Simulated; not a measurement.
## Phonons of Zn (P6_3/mmc, 2 atoms in the cell) against volume

Wanted: Grüneisen parameters and pressure coefficients of the modes of Zn (P6_3/mmc, 2 atoms in the cell).

Calculated with an electronic-structure code; DFT PBEsol, scalar-relativistic, plane waves, PAW; PAW set soft_1.

This is a report of a sequence of runs, with most program output left out.

The database entry behind the starting cell differs from later determinations by our own check (about 0.3 % long), so it need not match the best structure at ambient conditions.

### 1. Starting point

The structure is hexagonal, space group P6_3/mmc (No. 194). Conventional cell: a = 2.670 Å, b = 2.670 Å, c = 4.966 Å, α = 90.00°, β = 90.00°, γ = 120.00°. Zn has 12 Zn at 2.67 to 2.92 Å nearest.

### 2. Bringing the structure to rest

The cell and atoms are relaxed, since residual forces and stress would shift the frequencies.

input.yaml

```yaml
crystal:
  lattice:
    - [2.67, 0.0, 0.0]
    - [-1.335, 2.3122878281, 0.0]
    - [0.0, 0.0, 4.966]
  atoms:
    - { symbol: Zn, position: [0.33333333, 0.66666667, 0.25] }
    - { symbol: Zn, position: [0.66666667, 0.33333333, 0.75] }
kpoints:
  mp_grid: { grid: [18, 18, 8] }
hamiltonian:
  xc: pbesol
  pseudopotentials: { kind: paw, paw: { folder: soft_1 }, xc_functional: pbe }
scf:
  occupations: { method: gaussian, width: 0.1 }
output:
  forces: true
  stress: true
  eigenvalues: true
  write_density: true
  write_potential: true
  elf: true
  volumetric_format: npy
relax:
  adjacent_minimum: "off"
  f_tol: 0.005
  max_steps: 80
  cell: { stress_tol: 0.05 }
```

Started as:

```bash
> dft run input.yaml --threads 4 --pin off --max-ram 10240MiB --backend cpu --events-out ev --progress --plain --runs-dir out
```

It took 7.7 s on 4 threads of AMD EPYC 7B13 (Zen 3), shared host; peak memory 0.47 GiB; 29 s of CPU time.

Relaxation path:

```
step  energy less that of the first step (eV)  largest force component (eV/Å)  pressure (GPa)  volume (Å³)
   1                                   0.0000                          0.0000           -5.84        30.66
   2                                  -0.0441                          0.0000           -1.44        28.78
   3                                  -0.0467                          0.0000            0.22        28.26
   4                                  -0.0469                          0.0000            0.02        28.34
   5                                  -0.0473                          0.0000            0.04        28.46
   6                                  -0.0473                          0.0000            0.02        28.50
  7*                                  -0.0457                          0.0000            0.01        28.50
```

Relaxation steps marked * repeat the geometry before them on a plane-wave basis chosen anew for their cell, so energy and pressure can jump there.

Forces are held to the 24 operations that the run works with; a distortion that breaks them can't arise in this run.

```csv
"conventional cell, symmetrised",before,after,change
a (Å),2.670,2.592,-2.9 %
b (Å),2.670,2.592,-2.9 %
c (Å),4.966,4.899,-1.4 %
volume (Å³/atom),15.33,14.25,-7.1 %
```

The relaxed structure:

```xyz
2
Lattice="2.5917 0.0000 0.0000 -1.2958 2.2445 0.0000 0.0000 0.0000 4.8988" Properties=species:S:1:pos:R:3 pbc="T T T"
Zn    0.0000    1.4963    1.2247
Zn    1.2958    0.7482    3.6741
```

This step gave:

- pressure: 0.01399 GPa
- volume per atom: 14.25 Å³
- gap on the k-mesh: 0 eV

Electrostatic potential energy in the ac plane at fractional y = 0.333, with atoms of Zn within 0.2 Å of it. With pseudopotentials it is smooth inside the atoms' cores, unlike the true potential.

Ten even steps from '_' (-55 eV) to '@' (13 eV):
```
@@@@@@@@@@@@@@@@@@@@@@@@@@
@@@@@@@@@@@@%%####**##%%@@
@@@@@@@@@@%%**++======**%%
%%@@@@@@@@##==::....::==**
##@@@@@@%%++--________::++
##@@@@@@%%++::________..==
##@@@@@@%%++::________..==
%%@@@@@@%%**--..____..--++
@@@@@@@@@@##++--::::--++##
@@@@@@@@@@@@##**++++**##%%
@@@@@@@@@@@@@@%%%%%%%%@@@@
@@@@@@@@@@@@@@@@@@@@@@@@@@
@@@@@@@@@@@@@@@@@@@@@@@@@@
@@@@@@@@@@@@@@@@@@@@@@@@@@
@@@@@@@@@@@@@@@@@@@@@@@@@@
@@%%%%%%%%@@@@@@@@@@@@@@@@
%%##****##%%@@@@@@@@@@@@@@
##**++****%%@@@@@@@@@@@@%%
##**++++**%%@@@@@@@@@@@@%%
##******##%%@@@@@@@@@@@@@@
%%######%%@@@@@@@@@@@@@@@@
@@%%%%%%@@@@@@@@@@@@@@@@@@
@@@@@@@@@@@@@@@@@@@@@@@@@@
@@@@@@@@@@@@@@@@@@@@@@@@@@
@@@@@@@@@@@@@@@@@@@@@@@@@@
```
Columns run along a (2.6 Å; values clipped at the 3rd and 97th percentile), rows up along c (4.9 Å). Atoms in or near the plane, at fractional coordinates: Zn at (0.67, 0.75).

ELF in the ac plane at fractional y = 0.333, with atoms of Zn within 0.2 Å of it. It is the smooth field of the valence electrons, not physical close to the nuclei.

Values, 24 rows by 13 columns, each cell a mean:
```
0.24 0.25 0.26 0.26 0.24 0.21 0.19 0.18 0.17 0.17 0.18 0.18 0.20
0.22 0.27 0.30 0.28 0.23 0.19 0.18 0.17 0.16 0.16 0.17 0.18 0.18
0.20 0.27 0.33 0.29 0.22 0.19 0.16 0.11 0.08 0.08 0.10 0.14 0.18
0.19 0.25 0.33 0.28 0.21 0.17 0.10 0.04 0.01 0.01 0.02 0.07 0.15
0.19 0.24 0.32 0.28 0.20 0.14 0.05 0.01 0.00 0.00 0.00 0.03 0.11
0.18 0.24 0.32 0.27 0.20 0.13 0.04 0.00 0.00 0.00 0.00 0.02 0.10
0.19 0.24 0.32 0.28 0.20 0.14 0.05 0.01 0.00 0.00 0.00 0.03 0.11
0.19 0.25 0.33 0.28 0.21 0.17 0.10 0.04 0.02 0.01 0.03 0.07 0.15
0.20 0.26 0.33 0.29 0.22 0.18 0.15 0.11 0.08 0.07 0.10 0.14 0.18
0.22 0.27 0.30 0.28 0.23 0.19 0.18 0.17 0.15 0.15 0.16 0.17 0.19
0.23 0.25 0.26 0.26 0.24 0.21 0.19 0.18 0.18 0.18 0.18 0.19 0.20
0.24 0.24 0.23 0.23 0.24 0.24 0.23 0.22 0.21 0.21 0.21 0.22 0.24
0.23 0.22 0.21 0.21 0.23 0.25 0.27 0.28 0.28 0.28 0.28 0.27 0.26
0.22 0.20 0.19 0.20 0.21 0.24 0.29 0.32 0.34 0.35 0.34 0.30 0.26
0.20 0.19 0.18 0.19 0.20 0.23 0.28 0.35 0.39 0.40 0.37 0.31 0.24
0.19 0.18 0.17 0.17 0.19 0.21 0.27 0.35 0.42 0.44 0.39 0.29 0.22
0.19 0.16 0.15 0.15 0.17 0.20 0.26 0.35 0.43 0.45 0.39 0.28 0.22
0.18 0.15 0.14 0.14 0.17 0.20 0.25 0.34 0.43 0.45 0.38 0.27 0.21
0.19 0.16 0.15 0.15 0.17 0.20 0.26 0.35 0.43 0.45 0.39 0.28 0.22
0.19 0.18 0.17 0.17 0.19 0.21 0.27 0.35 0.42 0.44 0.39 0.29 0.22
0.20 0.19 0.18 0.19 0.20 0.23 0.28 0.35 0.40 0.40 0.38 0.31 0.24
0.22 0.20 0.19 0.19 0.21 0.24 0.29 0.33 0.35 0.35 0.34 0.31 0.26
0.23 0.22 0.21 0.21 0.23 0.25 0.27 0.28 0.28 0.28 0.28 0.28 0.26
0.24 0.23 0.23 0.23 0.24 0.24 0.23 0.22 0.21 0.21 0.21 0.23 0.24
```
Columns run along a (2.6 Å), rows up along c (4.9 Å). Atoms in or near the plane, at fractional coordinates: Zn at (0.67, 0.75).

Valence density in the ac plane at fractional y = 0.333, with atoms of Zn within 0.2 Å of it. It is the smooth field of the valence electrons, not physical close to the nuclei.

Ten steps, logarithmic in the rise over the least value, from '_' (0 e/Å³) to '@' (39 e/Å³):
```
__________________________
______________........____
____________..::----::....
..________..::==++++==--..
..______..::--**%%%%##==::
..______..::==##@@@@%%++::
..______..::==##@@@@%%++::
..______....--++####**==::
__________..::--====--::..
____________....::::....__
________________....______
__________________________
__________________________
__________________________
__________________________
__......__________________
............______________
....::::....____________..
..::::::....____________..
....::::....______________
..........________________
__________________________
__________________________
__________________________
__________________________
```
Columns run along a (2.6 Å), rows up along c (4.9 Å). Atoms in or near the plane, at fractional coordinates: Zn at (0.67, 0.75).

In this step the volume went from 15.33 to 14.25 Å³/atom.

### 3. Tight relaxation

Phonons need small forces and stress, so the relaxation is finished with tight tolerances on 18×18×8 k points.

input.yaml, the sections that differ from step 2:

```yaml
crystal:
  lattice:
    - [2.5916768899, 0.0, 0.0]
    - [-1.2958384449, 2.244458025, 0.0]
    - [0.0, 0.0, 4.8987631536]
  atoms:
    - { symbol: Zn, position: [0.3333333333, 0.6666666667, 0.25] }
    - { symbol: Zn, position: [0.6666666667, 0.3333333333, 0.75] }
scf:
  occupations: { method: methfessel_paxton, width: 0.2 }
output:
  forces: true
  stress: true
  eigenvalues: true
relax:
  adjacent_minimum: "off"
  f_tol: 0.001
  max_steps: 60
  cell: { stress_tol: 0.01 }
# kpoints, hamiltonian: as in step 2
```

Elapsed: 5.8 s, on 4 threads; peak memory 0.46 GiB; 21 s of CPU time.

The steps of the relaxation:

```csv
step,energy less that of the first step (eV),largest force component (eV/Å),pressure (GPa),volume (Å³)
1,0.0000,0.0000,0.00,28.50
2,0.0000,0.0000,0.00,28.50
3,0.0000,0.0000,0.05,28.50
4,0.0000,0.0000,-0.03,28.52
5,0.0000,0.0000,0.00,28.51
6*,0.0000,0.0000,0.00,28.51
```

Relaxation steps marked * repeat the geometry before them on a plane-wave basis chosen anew for their cell, so energy and pressure can jump there.

The run keeps the 24 symmetry operations that it works with, so distortions that break them were not tested.

```
conventional cell, symmetrised  before  after  change
                         a (Å)   2.592  2.591  -0.0 %
                         b (Å)   2.592  2.591  -0.0 %
                         c (Å)   4.899  4.906  +0.1 %
              volume (Å³/atom)   14.25  14.26  +0.1 %
```

The relaxed structure:

```xyz
2
Lattice="2.5906 0.0000 0.0000 -1.2953 2.2436 0.0000 0.0000 0.0000 4.9058" Properties=species:S:1:pos:R:3 pbc="T T T"
Zn    0.0000    1.4957    1.2265
Zn    1.2953    0.7479    3.6794
```

Numbers from this step:

| Property | Result |
| --- | --- |
| pressure | -4.38e-5 GPa |
| volume per atom | 14.26 Å³ |

The forces vanish by symmetry and the pressure is 0.000 GPa, within the tolerances set. The cell now holds 14.26 Å³/atom.

### 4. Zone-centre response at rest

Phonons follow from the second derivative of the energy, found here by linear response.

The modes at rest are the reference of the series.

input.yaml, the sections that differ from step 3:

```yaml
crystal:
  lattice:
    - [2.5906392331, 0.0, 0.0]
    - [-1.2953196165, 2.243559388, 0.0]
    - [0.0, 0.0, 4.9058311788]
  atoms:
    - { symbol: Zn, position: [0.3333333333, 0.6666666667, 0.25] }
    - { symbol: Zn, position: [0.6666666667, 0.3333333333, 0.75] }
output:
  eigenvalues: true
phonons:
  method: dfpt
# kpoints, hamiltonian, scf: as in step 3
# relax: removed
```

Run time: 13 s. Hardware: 4 threads; peak memory 1.1 GiB; 45 s of CPU time.

This step gave:

| Item | Value |
| --- | --- |
| sum-rule residual before enforcement | 3.40e-5 eV/Å² |
| point group | 6/mmm |
| highest optical mode at the zone centre (no LO-TO term) | 141.7 cm⁻¹ |
| lowest optical zone-centre mode | 73.09 cm⁻¹ |

Patterns of degenerate modes are one choice out of their space. Modes at Γ:

```csv
mode,frequency (cm⁻¹),symmetry
1,0.0,acoustic
2,0.0,acoustic
3,0.0,acoustic
4,73.1,E2g
5,73.1,E2g
6,141.7,B1g
```

Displacements in mode 5 (73.1 cm⁻¹), the largest set to 1:
```
Zn1  0.00  1.00  0.00
Zn2  0.00 -1.00  0.00
```

Displacements in mode 6 (141.7 cm⁻¹), the largest set to 1:
```
Zn1  0.00  0.00  1.00
Zn2  0.00  0.00 -1.00
```

Before it was imposed, the acoustic sum rule was missed by 3.4e-5 eV/Å². Small misses are needed for a sound result but don't prove that mesh and cutoff are converged. The lowest optical mode is real, 73.1 cm⁻¹.

### 5. Relaxation of a member: 1.06 times the volume at rest

The cell is set to 1.06 times the volume at rest, and shape and atoms relax at that volume.

input.yaml, the sections that differ from step 4:

```yaml
crystal:
  lattice:
    - [2.6212761803, 0.0, 0.0]
    - [-1.3106380902, 2.2700917625, 0.0]
    - [0.0, 0.0, 5.0793340843]
  atoms:
    - { symbol: Zn, position: [0.3333333333, 0.6666666667, 0.25] }
    - { symbol: Zn, position: [0.6666666667, 0.3333333333, 0.75] }
output:
  forces: true
  stress: true
  eigenvalues: true
relax:
  adjacent_minimum: "off"
  f_tol: 0.001
  max_steps: 60
  cell: { stress_tol: 0.01, fix: [volume] }
# kpoints, hamiltonian, scf: as in step 4
# phonons: removed
```

The job ended after 5 s (4 threads; peak memory 0.46 GiB).

Relaxation path:

| step | energy less that of the first step (eV) | largest force component (eV/Å) | pressure (GPa) | volume (Å³) |
| --- | --- | --- | --- | --- |
| 1 | 0.0000 | 0.0000 | -4.04 | 30.22 |
| 2 | -0.0003 | 0.0000 | -3.93 | 30.22 |
| 3 | -0.0004 | 0.0000 | -3.79 | 30.22 |
| 4 | -0.0004 | 0.0000 | -3.81 | 30.22 |
| 5* | -0.0004 | 0.0000 | -3.81 | 30.22 |

Relaxation steps marked * repeat the geometry before them on a plane-wave basis chosen anew for their cell, so energy and pressure can jump there.

The run keeps the 24 symmetry operations that it works with, so distortions that break them were not tested.

| conventional cell, symmetrised | before | after | change |
| --- | --- | --- | --- |
| a (Å) | 2.621 | 2.614 | -0.3 % |
| b (Å) | 2.621 | 2.614 | -0.3 % |
| c (Å) | 5.079 | 5.107 | +0.5 % |
| volume (Å³/atom) | 15.11 | 15.11 | +0.0 % |

The relaxed structure:

```cif
data_structure
_symmetry_space_group_name_H-M 'P 1'
_symmetry_Int_Tables_number 1
_cell_length_a 2.6143
_cell_length_b 2.6143
_cell_length_c 5.1066
_cell_angle_alpha 90.000
_cell_angle_beta 90.000
_cell_angle_gamma 120.000
_cell_volume 30.22
loop_
_atom_site_label
_atom_site_type_symbol
_atom_site_fract_x
_atom_site_fract_y
_atom_site_fract_z
_atom_site_occupancy
Zn1 Zn 0.33333 0.66667 0.25000 1
Zn2 Zn 0.66667 0.33333 0.75000 1
```

This step gave:

```
pressure        : -3.807 GPa
volume per atom : 15.11 Å³
```

The forces vanish by symmetry, at a pressure of -3.81 GPa.

### 6. Zone-centre modes of the member: 1.06 times the volume at rest

The zone-centre modes follow for 1.06 times the volume at rest.

input.yaml, the sections that differ from step 5:

```yaml
crystal:
  lattice:
    - [2.6142596833, 0.0, 0.0]
    - [-1.3071298417, 2.2640152978, 0.0]
    - [0.0, 0.0, 5.106635855]
  atoms:
    - { symbol: Zn, position: [0.3333333333, 0.6666666667, 0.25] }
    - { symbol: Zn, position: [0.6666666667, 0.3333333333, 0.75] }
output:
  eigenvalues: true
phonons:
  method: dfpt
# kpoints, hamiltonian, scf: as in step 5
# relax: removed
```

Elapsed: 13 s, on 4 threads; peak memory 1.1 GiB.

Numbers from this step:

- sum-rule residual before enforcement: 7.33e-6 eV/Å²
- highest optical mode at the zone centre (no LO-TO term): 109.8 cm⁻¹
- lowest optical zone-centre mode: 62.78 cm⁻¹

Patterns of degenerate modes are one choice out of their space. Modes at Γ:

```
mode  frequency (cm⁻¹)  symmetry
   1               0.0  acoustic
   2               0.0  acoustic
   3               0.0  acoustic
   4              62.8       E2g
   5              62.8       E2g
   6             109.8       B1g
```

Displacements in mode 4 (62.8 cm⁻¹), the largest set to 1:
```
Zn1  0.00  1.00  0.00
Zn2  0.00 -1.00  0.00
```

Displacements in mode 6 (109.8 cm⁻¹), the largest set to 1:
```
Zn1  0.00  0.00  1.00
Zn2  0.00  0.00 -1.00
```

The lowest optical mode is real, 62.8 cm⁻¹, and the highest lies at 109.8 cm⁻¹.

Between step 4 and this run (volume ratio 1.06) the value for the highest optical mode at the zone centre (no LO-TO term) moves from 142 cm⁻¹ to 110 cm⁻¹ (-23 %).

### 7. A member of the series: 0.9 times the volume at rest

The cell is set to 0.9 times the volume at rest, and shape and atoms relax at that volume.

input.yaml, the sections that differ from step 6:

```yaml
crystal:
  lattice:
    - [2.5441765071, 0.0, 0.0]
    - [-1.2720882535, 2.2033214869, 0.0]
    - [0.0, 0.0, 4.5779865139]
  atoms:
    - { symbol: Zn, position: [0.3333333333, 0.6666666667, 0.25] }
    - { symbol: Zn, position: [0.6666666667, 0.3333333333, 0.75] }
output:
  forces: true
  stress: true
  eigenvalues: true
relax:
  adjacent_minimum: "off"
  f_tol: 0.001
  max_steps: 60
  cell: { stress_tol: 0.01, fix: [volume] }
# kpoints, hamiltonian, scf: as in step 6
# phonons: removed
```

It took 9.3 s on 4 threads; peak memory 0.45 GiB; 34 s of CPU time.

The steps of the relaxation:

```csv
step,energy less that of the first step (eV),largest force component (eV/Å),pressure (GPa),volume (Å³)
1,0.0000,0.0000,11.12,25.66
2,-0.0002,0.0000,11.06,25.66
3,-0.0034,0.0000,10.35,25.66
4,-0.0082,0.0000,9.31,25.66
5,-0.0084,0.0000,9.31,25.66
6,-0.0084,0.0000,9.31,25.66
7,-0.0084,0.0000,9.31,25.66
8*,-0.0083,0.0000,9.29,25.66
9,-0.0083,0.0000,9.29,25.66
10*,-0.0083,0.0000,9.30,25.66
```

Relaxation steps marked * repeat the geometry before them on a plane-wave basis chosen anew for their cell, so energy and pressure can jump there.

Forces are held to the 24 operations that the run works with; a distortion that breaks them can't arise in this run.

```
conventional cell, symmetrised  before  after  change
                         a (Å)   2.544  2.614  +2.7 %
                         b (Å)   2.544  2.614  +2.7 %
                         c (Å)   4.578  4.336  -5.3 %
              volume (Å³/atom)   12.83  12.83  +0.0 %
```

Final coordinates:

```
Zn
1.0
     2.61409    0.00000    0.00000
    -1.30705    2.26387    0.00000
     0.00000    0.00000    4.33637
Zn
2
Direct
  0.33333 0.66667 0.25000
  0.66667 0.33333 0.75000
```

This step gave:

```yaml
pressure: 9.295 GPa
volume_per_atom: 12.83 Å³
```

The forces vanish by symmetry, at a pressure of 9.30 GPa.

### 8. Zone-centre modes of the member: 0.9 times the volume at rest

The zone-centre modes follow for 0.9 times the volume at rest.

input.yaml, the sections that differ from step 7:

```yaml
crystal:
  lattice:
    - [2.6140939477, 0.0, 0.0]
    - [-1.3070469738, 2.2638717666, 0.0]
    - [0.0, 0.0, 4.3363727023]
  atoms:
    - { symbol: Zn, position: [0.3333333333, 0.6666666667, 0.25] }
    - { symbol: Zn, position: [0.6666666667, 0.3333333333, 0.75] }
output:
  eigenvalues: true
phonons:
  method: dfpt
# kpoints, hamiltonian, scf: as in step 7
# relax: removed
```

It took 12 s on 4 threads; peak memory 0.99 GiB; 43 s of CPU time.

Numbers from this step:

```yaml
sum_rule_residual_before_enforcement: 4.02e-5 eV/Å²
highest_optical_mode_at_the_zone_centre_no_lo_to_term: 231.3 cm⁻¹
lowest_optical_zone_centre_mode: 107.2 cm⁻¹
```

Patterns of degenerate modes are one choice out of their space. Modes at Γ:

| mode | frequency (cm⁻¹) | symmetry |
| --- | --- | --- |
| 1 | 0.0 | acoustic |
| 2 | 0.0 | acoustic |
| 3 | 0.0 | acoustic |
| 4 | 107.2 | E2g |
| 5 | 107.2 | E2g |
| 6 | 231.3 | B1g |

The lowest optical mode is real, 107 cm⁻¹, and the highest lies at 231.3 cm⁻¹.

Between step 4 and this run (volume ratio 0.9) the value for the highest optical mode at the zone centre (no LO-TO term) moves from 142 cm⁻¹ to 231 cm⁻¹ (+63 %).

### 9. The series together

The members are set side by side, also those not shown above.

Each row is one cell with its response, relaxed at fixed volume as far as symmetry leaves anything free; energies are extrapolated to zero smearing, and E0 is that at rest; shape and atoms are relaxed in each cell where symmetry leaves them free; all runs use 18×18×8 k points and Methfessel-Paxton smearing of 0.2 eV. State of the crystal along the series:

```csv
volume ratio,V (Å³/atom),pressure (GPa),E - E0 (meV/atom),first cell vector (Å),third cell vector (Å)
0.9,12.83,9.295,37.71,2.614,4.336
0.92,13.12,8.047,24.96,2.563,4.612
0.94,13.4,5.516,12.85,2.574,4.673
0.96,13.69,3.238,5.077,2.586,4.728
0.98,13.97,1.322,1.095,2.594,4.797
0.99,14.11,0.6281,0.2774,2.591,4.854
1,14.26,-4.38e-5,0,2.591,4.906
1.02,14.54,-1.364,1.251,2.597,4.979
1.04,14.83,-2.62,4.755,2.605,5.047
1.06,15.11,-3.808,10.41,2.614,5.107
```

Each mode is tracked from rest by its pattern, and modes that stay within 0.3 cm⁻¹ of each other stand once; shape and atoms are relaxed in each cell where symmetry leaves them free; all runs use 18×18×8 k points and Methfessel-Paxton smearing of 0.2 eV. Optical modes along the series:

```csv
V (Å³/atom),mode 4 E2g (cm⁻¹),mode 6 B1g (cm⁻¹)
12.83,107.2,231.3
13.12,91.82,193.5
13.4,87.24,181.6
13.69,83.04,170.7
13.97,78.45,159.2
14.11,75.62,151.3
14.26,73.09,141.7
14.54,69.26,125.4
14.83,65.87,115.3
15.11,62.78,109.8
```

From cubic fits (parabolas where under five rows exist) of ln ω and P against ln V through the rows within about 4 % of rest: γ = −d ln ω / d ln V and dω/dP = γ ω / B. Slopes at rest:

| mode | fitted frequency at rest (cm⁻¹) | Grüneisen parameter γ | dω/dP (cm⁻¹/GPa) |
| --- | --- | --- | --- |
| mode 4 E2g | 73.3 | 3.17 | 3.56 |
| mode 6 B1g | 141.8 | 6.38 | 13.86 |

### 10. Results

| Item | Value |
| --- | --- |
| members | 10 |
| highest optical mode at the zone centre (no LO-TO term), at rest | 141.7 cm⁻¹ |
| bulk modulus at rest | 65.2 GPa |
| mode 4 E2g, γ | 3.17 |
| mode 6 B1g, γ | 6.38 |

In words: The series spans -3.8 to 9.3 GPa, and the slope at rest gives a bulk modulus of 65 GPa. Among the modes in the table of slopes γ runs from 3.17 (mode 4 E2g) to 6.38 (mode 6 B1g). One k mesh and one cutoff serve the ground states and modes of all volumes. These are harmonic frequencies at zero temperature: anharmonic shifts, linewidths and thermal expansion are left out. With no gap, or one that is small against the smearing, the frequencies hang on the k mesh and the smearing, most of all near Kohn anomalies. The PAW files were made for PBE; the program adapts parts of them to the functional of the run, but their partial waves stay those of PBE, an approximation that was not tested in this session. Only the zone centre was solved, so an instability at another wavevector cannot show here.

[Logs are printed without paths, hosts, clocks, repeated set-up lines and the standing remarks that a program may print on its own settings, such as how far it seeks lower states.]

[Hosts, paths, dates, database ids (printed as entryN), source tags and the programs' standing remarks are cut or masked in the printed files.]
